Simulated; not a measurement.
## Al_i (6-fold void) (0) in a 54-atom cell of AlN (F-43m)

Aim: the structure, spin and electronic states of Al_i (6-fold void) in AlN (F-43m) with charge 0. The model is a cell of 54 host atoms with 1 Al put in.

Main program and level: unnamed code; plane-wave PAW DFT, r2SCAN; relaxation and single points of a defect supercell.

### 1. The structure

The cell holds 55 atoms: 28 Al and 27 N. Its edges and angles: a = 9.270 Å, b = 9.270 Å, c = 9.270 Å, α = 60.0°, β = 60.0°, γ = 60.0°. It derives from AlN (space group F-43m). Nearest the centre at fractional (0.875, 0.208, 0.208): Al55 at 0.00 Å, N2 at 1.81 Å, N40 at 1.81 Å, N44 at 1.81 Å, Al7 at 1.81 Å, Al3 at 1.81 Å, Al45 at 1.81 Å, Al1 at 2.84 Å.

Structure file:

```xyz
55
Lattice="0.0000 6.5546 6.5546 6.5546 0.0000 6.5546 6.5546 6.5546 0.0000" Properties=species:S:1:pos:R:3 pbc="T T T"
Al    0.0000    0.0000    0.0000
N     1.0924    1.0924    1.0924
Al    2.1849    2.1849    0.0000
N     3.2773    3.2773    1.0924
Al    4.3698    4.3698    0.0000
N     5.4622    5.4622    1.0924
Al    2.1849    0.0000    2.1849
N     3.2773    1.0924    3.2773
Al    4.3698    2.1849    2.1849
N     5.4622    3.2773    3.2773
Al    6.5546    4.3698    2.1849
N     7.6471    5.4622    3.2773
Al    4.3698    0.0000    4.3698
N     5.4622    1.0924    5.4622
Al    6.5546    2.1849    4.3698
N     7.6471    3.2773    5.4622
Al    8.7395    4.3698    4.3698
N     9.8320    5.4622    5.4622
Al    0.0000    2.1849    2.1849
N     1.0924    3.2773    3.2773
Al    2.1849    4.3698    2.1849
N     3.2773    5.4622    3.2773
Al    4.3698    6.5546    2.1849
N     5.4622    7.6471    3.2773
Al    2.1849    2.1849    4.3698
N     3.2773    3.2773    5.4622
Al    4.3698    4.3698    4.3698
N     5.4622    5.4622    5.4622
Al    6.5546    6.5546    4.3698
N     7.6471    7.6471    5.4622
Al    4.3698    2.1849    6.5546
N     5.4622    3.2773    7.6471
Al    6.5546    4.3698    6.5546
N     7.6471    5.4622    7.6471
Al    8.7395    6.5546    6.5546
N     9.8320    7.6471    7.6471
Al    0.0000    4.3698    4.3698
N     1.0924    5.4622    5.4622
Al    2.1849    6.5546    4.3698
N     3.2773    7.6471    5.4622
Al    4.3698    8.7395    4.3698
N     5.4622    9.8320    5.4622
Al    2.1849    4.3698    6.5546
N     3.2773    5.4622    7.6471
Al    4.3698    6.5546    6.5546
N     5.4622    7.6471    7.6471
Al    6.5546    8.7395    6.5546
N     7.6471    9.8320    7.6471
Al    4.3698    4.3698    8.7395
N     5.4622    5.4622    9.8320
Al    6.5546    6.5546    8.7395
N     7.6471    7.6471    9.8320
Al    8.7395    8.7395    8.7395
N     9.8320    9.8320    9.8320
Al    2.7311    7.1009    7.1009
```

Screening for the image-charge correction: ε∞ = 4.64, ε0 = 8.52, computed on the host (DFPT, PBEsol, on the r2SCAN cell), and a cell off the functional's own equilibrium shifts the ionic part.

The cell's shortest repeat is 9.3 Å.

The total moment is held at 1 μB.

### 2. Geometry, r2SCAN

Random displacements of about 0.05 Å break the site symmetry at the start, so that the relaxation can reach a distorted minimum if there is one. Forces are taken at one point at (¼, ¼, ¼). The electron count is odd, so at least one spin is unpaired; this run locks the moment at 1 μB.

The input, q0_M1.relax/input.yaml:

```yaml
crystal:
  lattice:
    - [0.0, 2.18487925, 2.18487925]
    - [2.18487925, 0.0, 2.18487925]
    - [2.18487925, 2.18487925, 0.0]
  atoms:
    - { symbol: Al, position: [0.0, 0.0, 0.0] }
    - { symbol: "N", position: [0.25, 0.25, 0.25] }
  supercell: [3, 3, 3]
  defects:
    - { interstitial: { symbol: Al, position: [0.875, 0.208333, 0.208333] } }
basis:
  ecutwfc: 500
  xc_grid: 2
hamiltonian:
  xc: r2scan
kpoints:
  mp_grid: { grid: [1, 1, 1], shift: [0.25, 0.25, 0.25] }
magnetization:
  spin_polarized: true
  initial_magnetization: 1
  spin_locking: { lock_magnetization: hard }
scf:
  occupations: { method: fixed }
  max_iter: 60
output:
  forces: true
  charged_corrections: { epsilon: 4.64, static_epsilon: 8.52 }
relax:
  f_tol: 0.02
  max_steps: 80
  random_displacement: { amplitude: 0.05, seed: 7005 }
checkpoint:
  write: "../q0_M1.relax.run"
  compress: false
  write_wavefunctions: true
  write_every: 100000
```

On the command line:

```console
$ dft run input.yaml --threads 4 --pin off --max-ram 7536MiB --backend cpu --events-out ev --progress --plain --runs-dir out
```

Numbers of over 12 decimals in the logs are rounded to 6 here.

Output:

```text
[... repeated set-up lines and file paths are left out, and long positions are rounded to six places ...]
Warning: This run holds its total moment fixed (magnetization.spin_locking.lock_magnetization: hard) and mixes its density by anderson or broyden (scf.mixing.algorithm, typed or taken by auto). [...]
Engine: dft, aarch64-unknown-linux-gnu
Pseudopotentials: kind: paw
Pseudopotential: Al, paw, valence charge 3, recommended cutoff 500 eV (meta_gga), Al.paw
Pseudopotential: N, paw, valence charge 5, recommended cutoff 500 eV (meta_gga), N.paw
Functional definition: r2SCAN
  parameter k0 = 0.174
  parameter k1 = 0.065
  parameter a1 = 4.9479
  exchange = r2scan_x(k0 = k0, k1 = k1, a1 = a1)
  correlation = r2scan_c
Crystal: 55 atoms, lattice volume = 563.217 Å³
Basis set: ecut = 500 eV, 14331 PW (Γ), exchange–correlation on 144×144×144 points (8 copies of the dense FFT grid, shifted against one another)
Bands: 165, of which v1, the nominal top of the filled ones, is band 110 counted from 1 (109 counted from 0)
Symmetry: 1 space group operations
k-points: 1
Non-local potential: Al, projectors of the file, l = 0: 2, l = 1: 2, l = 2: 1
Non-local potential: N, projectors of the file, l = 0: 2, l = 1: 2, l = 2: 1
PAW form: soft (Blöchl's): semilocal exchange-correlation on the pseudo side does not see the compensation charge
PAW frozen core: Al, regenerated for the run's functional (the file was generated under x = pbe(κ = 0.804, μ = 0.219515), c = pbe(β = 0.066725))
PAW frozen core: N, regenerated for the run's functional (the file was generated under x = pbe(κ = 0.804, μ = 0.219515), c = pbe(β = 0.066725))
PAW one-centre angular grid: Al, 302 points (default); XC on 160 Gauss nodes
PAW one-centre angular grid: N, 302 points (default); XC on 160 Gauss nodes
Initial density: superposition of atomic densities (chi_scale 0.1, normalization cell, long waves kept (reshape's long-wave potential 0.13 eV rms))
Starting moments: Σ|m| = 1 μB on 55 of 55 sites
Initial wavefunctions: pseudopotential atomic-orbital guess
Functional: x = r2scan, c = r2scan; τ floored in thin density (d = 2e-4 eV/Å³)
SCF iter   1: F=—  HF=-25613.286332 eV  |F-HF|=—  |Δ(HF+E_count)|=         —  Δρ=6.78e-2 (↑6.75e-2 ↓6.78e-2)  dr2=1.31e2  dr2_τ=3.94e0  dr2_m=3.17e-2  M=1.000 μB ∫|m|=1.002 μB  β_m=1.20  ethr=3.10e-3  ⟨swp⟩=5.0  Hψ=1150  notcnv=0  defer=106
preconditioner: auto → Resta (q_TF=auto, 2.331 Å⁻¹)  ε∞=3.3  [insulator: Δε(μ)=0.399 eV  Ē_g=15.258 eV  n_scr=112 (ndim 8)  ℏωp=23.2 eV  f_vac=0.000  ε∞_Penn≈3.3]
spin=Collinear: Resta preconditioning applied to the charge; magnetization (m = ρ↑ − ρ↓) channel mixes plain (no charge-response kernel on spin).
SCF iter   2: F=—  HF=-25588.220052 eV  |F-HF|=—  |Δ(HF+E_count)|=    2.51e1  Δρ=3.54e-2 (↑3.54e-2 ↓3.53e-2)  dr2=3.68e1  dr2_τ=3.13e-1  dr2_m=1.54e-3  M=1.000 μB ∫|m|=1.096 μB  β_m=1.20  ethr=3.10e-3  ⟨swp⟩=3.0  Hψ=581  notcnv=0  defer=106  κ⁻¹=1.0e0(r=1)
SCF iter   3: F=—  HF=-25583.436027 eV  |F-HF|=—  |Δ(HF+E_count)|=    4.78e0  Δρ=1.81e-2 (↑1.81e-2 ↓1.76e-2)  dr2=4.55e0  dr2_τ=5.11e-2  dr2_m=2.05e-2  M=1.000 μB ∫|m|=1.139 μB  β_m=1.20  ethr=3.10e-3  ⟨swp⟩=3.0  Hψ=525  notcnv=0  defer=104  κ⁻¹=7.1e-2(r=2)
SCF iter   4: F=—  HF=-25584.016327 eV  |F-HF|=—  |Δ(HF+E_count)|=   5.80e-1  Δρ=1.23e-2 (↑1.23e-2 ↓1.20e-2)  dr2=1.71e0  dr2_τ=2.53e-2  dr2_m=1.70e-3  M=1.000 μB ∫|m|=1.185 μB  β_m=1.20  ethr=2.08e-3  ⟨swp⟩=2.5  Hψ=378  notcnv=0  defer=106  κ⁻¹=6.6e-3(r=3)
SCF iter   5: F=—  HF=-25584.132889 eV  |F-HF|=—  |Δ(HF+E_count)|=   1.17e-1  Δρ=2.39e-3 (↑2.18e-3 ↓2.39e-3)  dr2=1.00e-1  dr2_τ=1.29e-3  dr2_m=6.33e-3  M=1.000 μB ∫|m|=1.290 μB  β_m=1.20  ethr=7.82e-4  ⟨swp⟩=2.5  Hψ=486  notcnv=0  defer=107  κ⁻¹=6.5e-4(r=4)
SCF iter   6: F=—  HF=-25584.185349 eV  |F-HF|=—  |Δ(HF+E_count)|=   5.25e-2  Δρ=1.60e-3 (↑1.60e-3 ↓1.06e-3)  dr2=6.39e-2  dr2_τ=2.99e-4  dr2_m=1.06e-3  M=1.000 μB ∫|m|=1.199 μB  β_m=1.20  ethr=4.57e-5  ⟨swp⟩=3.5  Hψ=519  notcnv=0  defer=107  κ⁻¹=2.5e-4(r=5)
SCF iter   7: F=—  HF=-25584.191973 eV  |F-HF|=—  |Δ(HF+E_count)|=   6.62e-3  Δρ=1.54e-3 (↑1.54e-3 ↓9.53e-4)  dr2=6.95e-2  dr2_τ=1.60e-4  dr2_m=7.84e-4  M=1.000 μB ∫|m|=1.191 μB  β_m=1.20  ethr=2.92e-5  ⟨swp⟩=3.0  Hψ=401  notcnv=0  defer=107  κ⁻¹=2.3e-5(r=6)
SCF iter   8: F=—  HF=-25584.190143 eV  |F-HF|=—  |Δ(HF+E_count)|=   1.83e-3  Δρ=1.57e-3 (↑1.57e-3 ↓9.64e-4)  dr2=6.96e-2  dr2_τ=1.77e-4  dr2_m=8.63e-4  M=1.000 μB ∫|m|=1.193 μB  β_m=1.20  ethr=2.92e-5  ⟨swp⟩=2.0  Hψ=234  notcnv=0  defer=107  κ⁻¹=6.8e-7(r=7)
SCF iter   9: F=—  HF=-25584.195485 eV  |F-HF|=—  |Δ(HF+E_count)|=   5.34e-3  Δρ=8.76e-4 (↑8.76e-4 ↓8.63e-4)  dr2=2.62e-2  dr2_τ=1.14e-4  dr2_m=1.41e-4  M=1.000 μB ∫|m|=1.172 μB  β_m=1.20  ethr=2.92e-5  ⟨swp⟩=4.0  Hψ=462  notcnv=0  defer=107  κ⁻¹=4.6e-7(r=8)
SCF iter  10: F=—  HF=-25584.196862 eV  |F-HF|=—  |Δ(HF+E_count)|=   1.38e-3  Δρ=3.85e-4 (↑3.68e-4 ↓3.85e-4)  dr2=2.86e-3  dr2_τ=3.15e-5  dr2_m=1.32e-4  M=1.000 μB ∫|m|=1.163 μB  β_m=1.20  ethr=1.20e-5  ⟨swp⟩=3.0  Hψ=458  notcnv=0  defer=107  κ⁻¹=7.2e-7(r=8)
SCF iter  11: F=—  HF=-25584.197638 eV  |F-HF|=—  |Δ(HF+E_count)|=   7.76e-4  Δρ=2.15e-4 (↑2.15e-4 ↓2.03e-4)  dr2=8.85e-4  dr2_τ=8.25e-6  dr2_m=2.14e-5  M=1.000 μB ∫|m|=1.167 μB  β_m=1.20  ethr=1.31e-6  ⟨swp⟩=2.5  Hψ=554  notcnv=0  defer=107  κ⁻¹=8.3e-6(r=8)
SCF iter  12: F=—  HF=-25584.197792 eV  |F-HF|=—  |Δ(HF+E_count)|=   1.54e-4  Δρ=1.27e-4 (↑1.27e-4 ↓1.24e-4)  dr2=3.74e-4  dr2_τ=2.47e-6  dr2_m=4.75e-6  M=1.000 μB ∫|m|=1.168 μB  β_m=1.20  ethr=4.04e-7  ⟨swp⟩=2.5  Hψ=453  notcnv=0  defer=107  κ⁻¹=1.3e-5(r=8)
SCF iter  13: F=—  HF=-25584.197827 eV  |F-HF|=—  |Δ(HF+E_count)|=   3.52e-5  Δρ=4.86e-5 (↑4.69e-5 ↓4.86e-5)  dr2=4.10e-5  dr2_τ=3.60e-7  dr2_m=2.38e-6  M=1.000 μB ∫|m|=1.168 μB  β_m=1.20  ethr=1.71e-7  ⟨swp⟩=2.0  Hψ=449  notcnv=0  defer=107  κ⁻¹=3.4e-4(r=8)
SCF iter  14: F=—  HF=-25584.197851 eV  |F-HF|=—  |Δ(HF+E_count)|=   2.41e-5  Δρ=2.99e-5 (↑2.99e-5 ↓2.18e-5)  dr2=2.05e-5  dr2_τ=1.01e-7  dr2_m=7.17e-7  M=1.000 μB ∫|m|=1.168 μB  β_m=1.20  ethr=1.87e-8  ⟨swp⟩=2.5  Hψ=450  notcnv=0  defer=107  κ⁻¹=1.6e-4(r=8)
SCF iter  15: F=—  HF=-25584.197850 eV  |F-HF|=—  |Δ(HF+E_count)|=   6.16e-7  Δρ=2.64e-5 (↑2.64e-5 ↓1.52e-5)  dr2=1.33e-5  dr2_τ=6.55e-8  dr2_m=6.81e-7  M=1.000 μB ∫|m|=1.168 μB  β_m=1.20  ethr=9.35e-9  ⟨swp⟩=2.0  Hψ=422  notcnv=0  defer=107  κ⁻¹=4.5e-5(r=8)
SCF iter  16: F=—  HF=-25584.197858 eV  |F-HF|=—  |Δ(HF+E_count)|=   7.78e-6  Δρ=9.75e-6 (↑9.75e-6 ↓8.92e-6)  dr2=1.63e-6  dr2_τ=1.50e-8  dr2_m=6.70e-8  M=1.000 μB ∫|m|=1.168 μB  β_m=1.20  ethr=4.57e-9  ⟨swp⟩=4.5  Hψ=941  notcnv=0  κ⁻¹=1.3e-5(r=8)
[...]
relax step  11: F+E_penalty+E_count = -25595.88491974 eV  Δ(F+E_penalty+E_count) = -4.373e-3 eV  max|allowed force component| = 1.297e-1 eV/Å  Δτ_max = 0.0162 Å  (11 SCF iters, accepted)
relax step  12: F+E_penalty+E_count = -25595.82207740 eV  Δ(F+E_penalty+E_count) = +6.284e-2 eV  max|allowed force component| = 4.489e-1 eV/Å  Δτ_max = 0.0461 Å  (8 SCF iters, dr2 threshold 1.84e-6 eV, rejected (line search))
SCF iter   1: F=—  HF=-25595.904167 eV  |F-HF|=—  |Δ(HF+E_count)|=         —  Δρ=1.33e-3 (↑1.32e-3 ↓1.33e-3)  dr2=5.74e-2  dr2_τ=3.96e-2  dr2_m=5.12e-5  M=1.000 μB ∫|m|=1.107 μB  β_m=1.20  ethr=2.61e-4  ⟨swp⟩=5.0  Hψ=666  notcnv=0  defer=107
SCF iter   2: F=—  HF=-25595.896587 eV  |F-HF|=—  |Δ(HF+E_count)|=   7.58e-3  Δρ=9.41e-4 (↑9.41e-4 ↓9.40e-4)  dr2=2.53e-2  dr2_τ=7.63e-5  dr2_m=1.23e-6  M=1.000 μB ∫|m|=1.108 μB  β_m=1.20  ethr=2.62e-5  ⟨swp⟩=2.0  Hψ=352  notcnv=0  defer=107  κ⁻¹=1.0e0(r=1)
SCF iter   3: F=—  HF=-25595.892108 eV  |F-HF|=—  |Δ(HF+E_count)|=   4.48e-3  Δρ=4.87e-4 (↑4.87e-4 ↓4.85e-4)  dr2=5.51e-3  dr2_τ=2.57e-5  dr2_m=5.28e-7  M=1.000 μB ∫|m|=1.109 μB  β_m=1.20  ethr=1.16e-5  ⟨swp⟩=2.0  Hψ=368  notcnv=0  defer=107  κ⁻¹=1.5e-1(r=2)
SCF iter   4: F=—  HF=-25595.891495 eV  |F-HF|=—  |Δ(HF+E_count)|=   6.13e-4  Δρ=2.04e-4 (↑2.04e-4 ↓2.04e-4)  dr2=8.42e-4  dr2_τ=6.41e-6  dr2_m=2.04e-7  M=1.000 μB ∫|m|=1.109 μB  β_m=1.20  ethr=2.52e-6  ⟨swp⟩=2.0  Hψ=406  notcnv=0  defer=107  κ⁻¹=5.4e-3(r=3)
SCF iter   5: F=—  HF=-25595.891536 eV  |F-HF|=—  |Δ(HF+E_count)|=   4.11e-5  Δρ=7.46e-5 (↑7.29e-5 ↓7.46e-5)  dr2=9.71e-5  dr2_τ=7.93e-7  dr2_m=1.95e-7  M=1.000 μB ∫|m|=1.109 μB  β_m=1.20  ethr=3.84e-7  ⟨swp⟩=2.0  Hψ=402  notcnv=0  defer=93  κ⁻¹=3.8e-4(r=4)
SCF iter   6: F=—  HF=-25595.891286 eV  |F-HF|=—  |Δ(HF+E_count)|=   2.50e-4  Δρ=2.90e-5 (↑2.90e-5 ↓2.81e-5)  dr2=1.23e-5  dr2_τ=1.08e-7  dr2_m=1.65e-7  M=1.000 μB ∫|m|=1.109 μB  β_m=1.20  ethr=4.43e-8  ⟨swp⟩=2.0  Hψ=402  notcnv=0  defer=93  κ⁻¹=1.2e-4(r=5)
SCF iter   7: F=—  HF=-25595.891291 eV  |F-HF|=—  |Δ(HF+E_count)|=   5.17e-6  Δρ=1.28e-5 (↑1.28e-5 ↓1.28e-5)  dr2=2.83e-6  dr2_τ=2.46e-8  dr2_m=1.06e-8  M=1.000 μB ∫|m|=1.109 μB  β_m=1.20  ethr=5.64e-9  ⟨swp⟩=2.0  Hψ=402  notcnv=0  defer=93  κ⁻¹=2.2e-5(r=6)
SCF iter   8: F=—  HF=-25595.891292 eV  |F-HF|=—  |Δ(HF+E_count)|=   1.40e-6  Δρ=5.20e-6 (↑5.07e-6 ↓5.20e-6)  dr2=3.57e-7  dr2_τ=4.40e-9  dr2_m=6.99e-9  M=1.000 μB ∫|m|=1.109 μB  β_m=1.20  ethr=1.29e-9  ⟨swp⟩=2.0  Hψ=402  notcnv=0  defer=93  κ⁻¹=5.2e-6(r=7)
SCF iter   9: F=—  HF=-25595.891293 eV  |F-HF|=—  |Δ(HF+E_count)|=   2.17e-7  Δρ=2.48e-6 (↑2.48e-6 ↓2.48e-6)  dr2=7.60e-8  dr2_τ=9.85e-10  dr2_m=7.96e-10  M=1.000 μB ∫|m|=1.109 μB  β_m=1.20  ethr=4.57e-11  ⟨swp⟩=4.0  Hψ=778  notcnv=0  κ⁻¹=9.8e-7(r=8)
SCF iter  10: F=-25595.891293 eV  HF=-25595.891293 eV  |F-HF|=9.03e-9  |Δ(HF+E_count)|=   4.80e-8  Δρ=1.19e-6 (↑1.18e-6 ↓1.19e-6)  dr2=1.92e-8  dr2_τ=2.01e-10  dr2_m=1.67e-10  M=1.000 μB ∫|m|=1.109 μB  ethr=3.47e-11  ⟨swp⟩=3.0  Hψ=722  notcnv=0
SCF 13 converged in 10 iterations: F = -25595.891293 eV  dr2 = 1.92e-8
relax step  13: F+E_penalty+E_count = -25595.89129260 eV  Δ(F+E_penalty+E_count) = -6.373e-3 eV  max|allowed force component| = 1.647e-2 eV/Å  Δτ_max = 0.0095 Å  (10 SCF iters, accepted)
NSCF: frozen V_eff on 1 k-points
the band table was solved once a step of the walk had ended and its energy, with any forces and stress, was formed, with the checks that follow a solve (1884 applications of the Hamiltonian). They found nothing against the state; [...]
iter 1 solved again at ethr=8.77e-12 eV; its pass at ethr=3.10e-3 eV (dr2=1.92e-8 eV) is discarded
SCF iter   1: F=—  HF=-25595.891293 eV  |F-HF|=—  |Δ(HF+E_count)|=         —  Δρ=1.19e-6 (↑1.19e-6 ↓1.19e-6)  dr2=1.92e-8  dr2_τ=2.02e-10  dr2_m=1.66e-10  M=1.000 μB ∫|m|=1.109 μB  β_m=1.20  ethr=8.77e-12  ⟨swp⟩=1.0  Hψ=918  notcnv=0
SCF iter   2: F=-25595.891293 eV  HF=-25595.891293 eV  |F-HF|=6.31e-9  |Δ(HF+E_count)|=   4.75e-9  Δρ=8.70e-7 (↑8.69e-7 ↓8.70e-7)  dr2=1.08e-8  dr2_τ=9.69e-11  dr2_m=6.86e-12  M=1.000 μB ∫|m|=1.109 μB  ethr=8.77e-12  ⟨swp⟩=2.0  Hψ=557  notcnv=0
SCF 14 converged in 2 iterations: F = -25595.891293 eV  dr2 = 1.08e-8
NSCF: frozen V_eff on 1 k-points
the band table was solved once a step of the walk had ended and its energy, with any forces and stress, was formed, with the checks that follow a solve (1293 applications of the Hamiltonian). They found nothing against the state; [...]
SCF converged after 2 iterations
Stability not checked: this state was not tested for a lower state beside it, because the mixer in use, unlike msr1, does not test its closes by its own steps (another_mixer; see scf.mixing.algorithm and scf.lower_state_search)
Magnetization: 1.0000 μB (110.0000 up, 109.0000 down)
Absolute magnetization: 1.1142 μB (∫|ρ↑−ρ↓|, with the PAW one-centre terms)
Spin contamination: 0.0045 ħ² per cell (⟨S²⟩ above its minimum at these occupations)
Per-site moments (μB) at R_I (Å): [(0.000353834, 0.753362), (0.000723085, 0.779962), (0.000236248, 0.751947), [... 52 left out ...]
Free energy (F): -25595.891293 eV
Harris-Foulkes:  -25595.891293 eV  (|F-HF|=6.31e-9)
Internal energy: -25595.891293 eV  (E = F + TS)
E sigma→0 (E₀):  -25595.891293 eV
Fermi energy:    10.926726 (↑ 10.911813, ↓ 10.926726) eV
--- Per-component energies (eV) ---
  E_band       = 374.996447
  E_kinetic    = 4398.488602
  E_local      = -6031.302249  (includes V_loc(G=0)·N_el)
  E_nonlocal   = 1479.982116
  E_hartree    = 2128.975144
  E_xc         = -2715.455077
  E_vxc        = -3262.040559  (∫ρ·V_xc dr)
  E_paw        = -16743.773734  (= ΣΔE_a)
  E_vpaw       = -642.810035  (= ΣTr[D̂ρ^β])
  E_aug_tail   = 0.000458  (compensation charges beyond the density's cutoff)
  E_vtau       = 174.727601  (kinetic-family band-sum trace: ∫τ·v_τ [+ j·A + Jᵃ·Aᵃ] dr)
  E_ewald      = -8110.325284
  E_core_change = -2.481269  (= ΣΔE_core)
  E_smearing   = -0.000000  (= −TS)
  E_closure    = -0.000000  (closes the sum)
  Σ components = -25595.891293   (vs F -25595.891293, Δ=0.00e0)
--- Forces (eV/Å), atoms counted from 1 ---
  atom   1  Al     0.00359960     0.01163727     0.01210697
  atom   2  N     -0.00736479    -0.00854022     0.00296926
  atom   3  Al     0.01128196     0.00643681     0.00968601
  [... 3 atoms left out ...]
  atom   7  Al     0.00500875     0.01546655    -0.00800458
  [... 30 atoms left out ...]
  atom  38  N      0.01030574    -0.00016058     0.00177810
  atom  39  Al     0.00503842     0.00430217    -0.01587601
  atom  40  N     -0.00144481     0.00389711    -0.01478606
  [... 3 atoms left out ...]
  atom  44  N      0.00734018    -0.00735014     0.00397257
  atom  45  Al     0.00486452    -0.00286993     0.00442799
  [... 9 atoms left out ...]
  atom  55  Al    -0.01193549    -0.00362001     0.00538035
  max |Σ_I F_I| component: 5.33e-2 eV/Å
--- Band table (eV) ---
  k-point 0 ↑: bands = ["-9.0555", "-8.2983", "-7.8916", "-7.8394", [... 157 left out ...] "18.6501", "18.7212", "18.7996", "18.8652"]
  k-point 0 ↓: bands = ["-9.0326", "-8.2773", "-7.8581", "-7.8264", [... 157 left out ...] "18.7210", "18.7996", "18.8716", "18.8894"]
--- Relaxed structure (13 steps of the walk, 10 accepted, 0 SCFs on fresh bases) ---
  F+E_penalty+E_count = -25595.89129260 eV   max|allowed force component| = 1.647e-2 eV/Å
  atoms:
    - { symbol: Al, position: [0.012649, -0.012125, -0.009075] }
    - { symbol: N, position: [0.078107, 0.079790, 0.082677] }
    - { symbol: Al, position: [0.013812, -0.014179, 0.352812] }
    [... 3 atoms left out ...]
    - { symbol: Al, position: [0.010354, 0.346656, -0.003209] }
    [... 30 atoms left out ...]
    - { symbol: N, position: [0.753337, 0.091040, 0.094052] }
    - { symbol: Al, position: [0.654764, -0.022422, 0.353399] }
    - { symbol: N, position: [0.755260, 0.050024, 0.424461] }
    [... 3 atoms left out ...]
    - { symbol: N, position: [0.746794, 0.419782, 0.063775] }
    - { symbol: Al, position: [0.657899, 0.393377, 0.321609] }
    [... 9 atoms left out ...]
    - { symbol: Al, position: [0.828501, 0.177941, 0.189128] }
```

The job ended after 4.3 min (4 threads of Arm Neoverse V1, shared host; peak memory 1.8 GiB).

The steps of the relaxation:

```
step  energy less that of the first step (eV)  largest force component (eV/Å)
   1                                   0.0000                         16.8663
   2                                  -7.3252                          7.2885
   3                                 -10.2866                          1.3674
   4                                 -10.7830                          1.0569
   5                                 -11.1110                          0.7246
   6                                 -11.4933                          0.6439
   7                                 -11.6117                          0.5004
   8                                 -11.4978                          0.7128
   9                                 -11.6827                          0.1653
  10                                 -11.3225                          1.0622
  11                                 -11.6871                          0.1297
  12                                 -11.6242                          0.4489
  13                                 -11.6934                          0.0165
```

Relaxation steps 8, 10, 12 were tried and not accepted.

The atoms that moved most (Å, from the sites as typed, ahead of the random displacement, the mean shift of all atoms taken out):

```csv
atom,dx,dy,dz,length
Al55,-0.325,-0.432,-0.498,0.736
Al45,0.317,-0.136,0.342,0.485
N40,-0.167,0.084,-0.178,0.258
Al39,-0.015,0.052,-0.219,0.226
Al3,0.035,0.217,0.003,0.219
N46,0.166,0.085,0.061,0.197
Al43,-0.002,-0.193,0.019,0.194
N44,-0.108,-0.151,0.005,0.186
```

The largest force component ends at 0.0165 eV/Å, within the tolerance of 0.02 eV/Å. The energy fell by 11.69 eV, counted from the randomly displaced start.

Neighbours of Al55 at the end:

| atom | distance (Å) |
| --- | --- |
| N40 | 1.834 |
| N44 | 1.878 |
| N2 | 1.914 |
| N38 | 1.948 |
| Al3 | 2.296 |
| Al7 | 2.304 |
| Al45 | 2.313 |
| Al39 | 2.464 |
| Al43 | 2.502 |

(Part 1 of 2 ends here.)

[Logs are printed without paths, hosts, clocks, repeated set-up lines and the standing remarks that a program may print on its own settings, such as how far it seeks lower states.]

[Hosts, paths, dates, database ids (printed as entryN), source tags and the programs' standing remarks are cut or masked in the printed files.]

[A defect's name tells the site on which it was built; relaxed atoms can leave that site.]

[For some hosts the program warned that the k-mesh of the response run may be too coarse for force constants and the static dielectric constant; such warnings are not shown here.]
